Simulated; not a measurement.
# BP (F-43m) under biaxial strain in the (111) plane, part 3 of 3

Wanted: the shifts of the zone-centre modes of BP (F-43m) with strain.

DFT LDA, scalar-relativistic, plane waves, PAW; PAW set soft_1.

So far, highest optical mode at the zone centre (no LO-TO term) (cm⁻¹): step 4 (modes at rest) 821; step 6 (strain 4 %) 802.

## Step 8: Modes of this member: biaxial strain of -4 % in the (111) plane

The zone-centre modes follow for biaxial strain of -4 % in the (111) plane, with the response to a field.

input.yaml reads:

```yaml
crystal:
  lattice:
    - [0.0739400453, 2.2294196166, 2.2294196166]
    - [2.2294196166, 0.0739400453, 2.2294196166]
    - [2.2294196166, 2.2294196166, 0.0739400453]
  atoms:
    - { symbol: B, position: [-0.0017554529, -0.0017554529, -0.0017554529] }
    - { symbol: P, position: [0.7517554529, 0.7517554529, 0.7517554529] }
kpoints:
  mp_grid: { grid: [12, 12, 12] }
hamiltonian:
  xc: lda
  pseudopotentials: { kind: paw, paw: { folder: soft_1 }, xc_functional: pbe }
scf:
  occupations: { method: fixed }
output:
  eigenvalues: true
phonons:
  method: dfpt
  dielectric: true
  rigid_motions: translations
```

Command:

```sh
> dft run input.yaml --threads 4 --pin off --max-ram 10240MiB --backend cpu --events-out ev --progress --plain --runs-dir out
```

Numbers of over 12 decimals in the logs are rounded to 6 here.

What it wrote:

```text
[...]
Crystal: 2 atoms, lattice volume = 21.060 Å³
Basis set: ecut = 420 eV, 423 PW (Γ), exchange–correlation on 48×48×48 points (8 copies of the dense FFT grid, shifted against one another)
Bands: 8, of which v1, the nominal top of the filled ones, is band 4 counted from 1 (3 counted from 0)
Symmetry: 6 space group operations
k-points: 476 of 1728 (irreducible under 2 space group operations, time reversal used)
[...]
optical modes at Γ + LO–TO along q̂ = [1.0000, 0.0000, 0.0000]:
      ω (cm⁻¹)  modes    IR ((D/Å)²/amu)
[...]
optical modes at Γ + LO–TO along q̂ = [0.0000, 1.0000, 0.0000]:
      ω (cm⁻¹)  modes    IR ((D/Å)²/amu)
[...]
904.37      1             2.3233
  optical modes at Γ + LO–TO along q̂ = [0.0000, 0.0000, 1.0000]:
      ω (cm⁻¹)  modes    IR ((D/Å)²/amu)
        856.55      1             1.9264
        894.12      1             2.3303
        904.37      1             2.3233
[key lines of the parts left out:]
SCF converged after 8 iterations
Free energy (F): -876.521268 eV
Fermi energy:    10.707737 eV
```

Wall time 22 s (4 threads of Arm Neoverse N1, shared host); peak memory 0.59 GiB.

Numbers from this step:

| Quantity | Value |
| --- | --- |
| sum-rule residual before enforcement | 3.11e-5 eV/Å² |
| miss of the charge sum rule | 0.002081 e |
| estimated error of the dielectric tensor | 0.03335 |
| estimated error of the Born charges | 0.006957 e |
| highest optical mode at the zone centre (no LO-TO term) | 894.1 cm⁻¹ |
| lowest optical zone-centre mode | 853.3 cm⁻¹ |
| mean high-frequency dielectric constant | 9.255 |
| largest Born charge (third of the trace) | -0.8719 e |
| mean static dielectric constant | 9.540 |
| top of the zone-centre spectrum with the field | 904.4 cm⁻¹ |

Without the LO-TO term. Patterns of degenerate modes are one choice out of their space. The modes at Γ (shares of kinetic energy by element, %):

```csv
mode,frequency (cm⁻¹),symmetry,B %,P %
1,0.0,acoustic,26,74
2,0.0,acoustic,26,74
3,0.0,acoustic,26,74
4,853.3,A1,74,26
5,894.1,E,74,26
6,894.1,E,74,26
```

Transverse modes. Infrared lines, with heights relative to the strongest:

```csv
position (cm⁻¹),label,relative intensity
853,A1,41
894,E,100
```

Without the LO-TO term the lowest optical mode is real, 853 cm⁻¹, and the highest lies at 894.1 cm⁻¹.

For the highest optical mode at the zone centre (no LO-TO term), step 4 gave 821 cm⁻¹; this run, with strain -4 %, gives 894 cm⁻¹ (+9 %).

## Step 9: All members side by side

The members are set side by side, also those not shown above.

Stress is positive in compression; energies are extrapolated to zero smearing, and E0 is that at rest; the axis is the normal of the plane; the edges not held and the atoms are relaxed in each cell. State of the crystal along the series:

```csv
strain (%),in-plane stress (GPa),free strain along [111] (%),E - E0 (meV/atom),gap on mesh (eV),ε∞ along the axis,"ε∞ across the axis, mean",ε0 along the axis,"ε0 across the axis, mean","largest Born charge in size, a third of the trace (e)"
-4,22.11,0.9397,58.08,0.6509,9.524,9.12,9.79,9.415,0.8719
-3,15.94,0.6878,31.98,0.8355,9.431,9.111,9.672,9.371,0.8144
-2,10.21,0.4478,13.91,0.9752,9.343,9.12,9.557,9.346,0.7565
-1,4.906,0.2186,3.407,1.071,9.259,9.145,9.448,9.34,0.6984
0,6.44e-5,0,0,1.144,9.184,9.184,9.349,9.349,0.6403
1,-4.519,-0.2062,3.26,1.091,9.109,9.241,9.252,9.378,0.5822
2,-8.668,-0.4036,12.73,1.039,9.043,9.312,9.165,9.423,0.5242
3,-12.46,-0.5914,28.01,0.9904,8.983,9.396,9.087,9.484,0.4663
4,-15.92,-0.7702,48.66,0.9466,8.931,9.496,9.018,9.561,0.4087
```

Without the LO-TO term; optical modes are counted from below at rest and tracked from member to member by their patterns, and modes that stay within 0.3 cm⁻¹ of each other stand once; labels, where given, are those at rest; the edges not held and the atoms are relaxed in each cell. Optical modes along the series:

```csv
strain (%),"optical mode 1 T2, doublet (cm⁻¹)","optical mode 2 T2, singlet (cm⁻¹)"
-4,894.1,853.3
-3,876.5,843.7
-2,858.4,835.1
-1,839.8,827.5
0,820.9,820.9
1,801.7,815
2,782.3,810
3,762.7,805.6
4,743.1,801.9
```

Value and slope at zero strain of a cubic (a lower polynomial where under five rows exist) through the rows within 2 % of rest. Slopes at rest:

```csv
mode,frequency (cm⁻¹),shift per percent of strain (cm⁻¹),shift per GPa of compressive stress (cm⁻¹)
"optical mode 1 T2, doublet",820.9,-19.09,4.05
"optical mode 2 T2, singlet",820.9,-6.25,1.33
```

## Step 10: Outcome

```json
{
  "members": "9",
  "highest optical mode at the zone centre (no LO-TO term), at rest": "820.9 cm⁻¹",
  "biaxial modulus in the (111) plane": "471 GPa",
  "optical mode 1 T2, doublet, shift per percent": "-19.09 cm⁻¹",
  "optical mode 2 T2, singlet, shift per percent": "-6.25 cm⁻¹"
}
```

What this shows: The stress changes by 4.71 GPa for each percent, a biaxial modulus of 471 GPa in the (111) plane. For each percent the free edge responds with -0.21 %. The strain lowers the symmetry: the level at 820.9 cm⁻¹ splits, into 894.1 and 853.3 cm⁻¹ at -4 %. The fastest shift in the table of slopes is -19.1 cm⁻¹ for each percent (optical mode 1 T2, doublet), or 4.0 cm⁻¹ for each GPa of compressive stress. For small strain, the measured shift of a line that Raman or infrared light can see, divided by its slope, estimates the stress, if the state of stress is of this kind. For infrared-active modes these slopes hold for the transverse lines; longitudinal ones carry the field and shift otherwise. These are harmonic frequencies at zero temperature: anharmonic shifts, linewidths and thermal expansion are left out. The PAW files were made for PBE; the program adapts parts of them to the functional of the run, but their partial waves stay those of PBE, an approximation that was not tested in this session. Only the zone centre was solved, so an instability at another wavevector cannot show here.

[Logs are printed without paths, hosts, clocks, repeated set-up lines and the standing remarks that a program may print on its own settings, such as how far it seeks lower states.]

[Hosts, paths, dates, database ids (printed as entryN), source tags and the programs' standing remarks are cut or masked in the printed files.]
